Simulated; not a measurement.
In doubt: masses and optical values from hybrid runs of this build are listed as unsure (in some of the runs), which bears on the screening that GW takes from such a start.

Consider SiC (P6_3mc).

```
Si C
1.0
     3.07569    0.00000    0.00000
    -1.53785    2.66363    0.00000
     0.00000    0.00000   10.07065
Si C
4 4
Direct
  0.66667 0.33333 0.93784
  0.33333 0.66667 0.43784
  0.00000 0.00000 0.68789
  0.00000 0.00000 0.18789
  0.66667 0.33333 0.74980
  0.33333 0.66667 0.24980
  0.00000 0.00000 0.50046
  0.00000 0.00000 0.00046
```

The cell and positions are those that the Materials Project relaxed with its own functionals (PBE, PBE+U or r2SCAN), kept fixed.

Gaps computed with an electronic-structure code without a self-energy: HSE06 3.14 eV.

Q: Estimate the G0W0@HSE06 gap with 9×9×2 mesh, 490 empty bands, screening to 190 eV, hard PAW files.

About 3.65 eV: on its mesh the run moves the gap from 3.26 eV by +0.39 eV. Bands and cutoff are finite, so the gap is not at the basis limit. The miss can reach some tenths of an eV and take either sign; the mesh is an error of its own.

Run times and hardware (HSE06, SiC, 8 atoms), all on 1 × NVIDIA H100 80GB HBM3 (shared by up to 6 runs) with 3 threads of AMD EPYC 7R13 (Zen 3), shared host:

| run | k-mesh | cutoff | empty bands | screening cutoff | frequencies | wall time |
| --- | --- | --- | --- | --- | --- | --- |
| SCF and bands | 6×6×2 | 420 eV | – | – | – | 13 s |
| G0W0 | 9×9×2 | 820 eV | 490 | 190 eV | contour deformation | 2.9 min |

[Paths, hosts, dates, memory and timing lines, banners, echoed tables and standing remarks are left out of the program output.]

[Logs are printed without paths, hosts, clocks, repeated set-up lines and the standing remarks that a program may print on its own settings, such as how far it seeks lower states.]

[Runs of the session that timed out or met a known fault of the program may be left out.]

[Cells called generated may have been cut or substituted from an entry of the Crystallography Open Database or the Materials Project.]

[Hosts, paths, dates, database ids (printed as entryN), source tags and the programs' standing remarks are cut or masked in the printed files.]
